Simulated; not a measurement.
## PbS (Galena, Fm-3m): free strain along [001] against strain, fitted and tested on a withheld row

The database entry behind the starting cell differs from later determinations by our own check (about 0.1 % short), so it need not match the best structure at ambient conditions.

System: PbS (Galena, Fm-3m), 1 S and 1 Pb in the cell. From the study “PbS (Galena, Fm-3m) under biaxial strain in the (001) plane”.

Method: DFT LDA, scalar-relativistic, plane waves, PAW; PAW set soft_1. Settings shared by all rows: cutoff 420 eV. Spin-orbit coupling is left out, which can matter for the heavy elements here. The PAW files were made for PBE; the program adapts parts of them to the functional of the run, but their partial waves stay those of PBE, an approximation that was not tested in this session. Only the zone centre was solved, so an instability at another wavevector cannot show here.

Stress is positive in compression; energies are extrapolated to zero smearing, and E0 is that at rest; imaginary frequencies occur in the series; the edges not held and the atoms are relaxed in each cell.

Results; the value marked ? is withheld:

| strain (%) | free strain along [001] (%) |
| --- | --- |
| -4 | 0.797 |
| -3 | 0.584 |
| -2 | 0.375 |
| -1 | 0.179 |
| 0 | 0.000 |
| 1 | -0.200 |
| 2 | -0.400 |
| 3 | ? |
| 4 | -0.801 |

Fit the rows given and predict the free strain along [001] at strain = 3 %.

**Law.** A free edge answers a strain in proportion at first, so a cubic holds the ratio and its change. In symbols, y = c0 + c1 x + c2 x² + c3 x³, both in %, with free strain along [001] in %.

**Fit.** Least squares on 8 rows gives c0 = -0.0093673, c1 = -0.19122, c2 = 4.0647e-4 and c3 = -5.3921e-4.

| strain (%) | computed | fit | computed − fit |
| --- | --- | --- | --- |
| -4 | 0.797 | 0.7965 | 0.0005 |
| -3 | 0.584 | 0.5825 | 0.0015 |
| -2 | 0.375 | 0.3790 | -0.0040 |
| -1 | 0.179 | 0.1828 | -0.0038 |
| 0 | 0.000 | -0.0094 | 0.0094 |
| 1 | -0.200 | -0.2007 | 0.0007 |
| 2 | -0.400 | -0.3945 | -0.0055 |
| 4 | -0.801 | -0.8023 | 0.0013 |

At zero strain the ratio is −c1 = 0.191, which for a (001) plane of a cubic crystal is 2 C12/C11.

**Prediction.** At strain = 3 % the law predicts -0.5939 %. The computed value is -0.600 %, 0.0061 below the prediction (1.0 % of it). The row lies between fitted rows, so this is an interpolation. The miss is 1.4 times the rms residual of the fit, 0.0044.

Wall times in the study that this comes from, which may hold more runs than are used here (LDA, PbS, 2 atoms, cutoff 420 eV), all on 4 threads of Intel Xeon at 2.50GHz (Skylake/Cascade Lake), shared host:

| run | k-mesh | runs | wall time |
| --- | --- | --- | --- |
| cell relaxation | 10×10×10 | 1 | 14 s |
| cell relaxation | 12×12×12 | 9 | 9.3 to 23 s each |
| DFPT phonons | 12×12×12 | 9 | 28 to 58 s each |

[Hosts, paths, dates, database ids (printed as entryN), source tags and the programs' standing remarks are cut or masked in the printed files.]
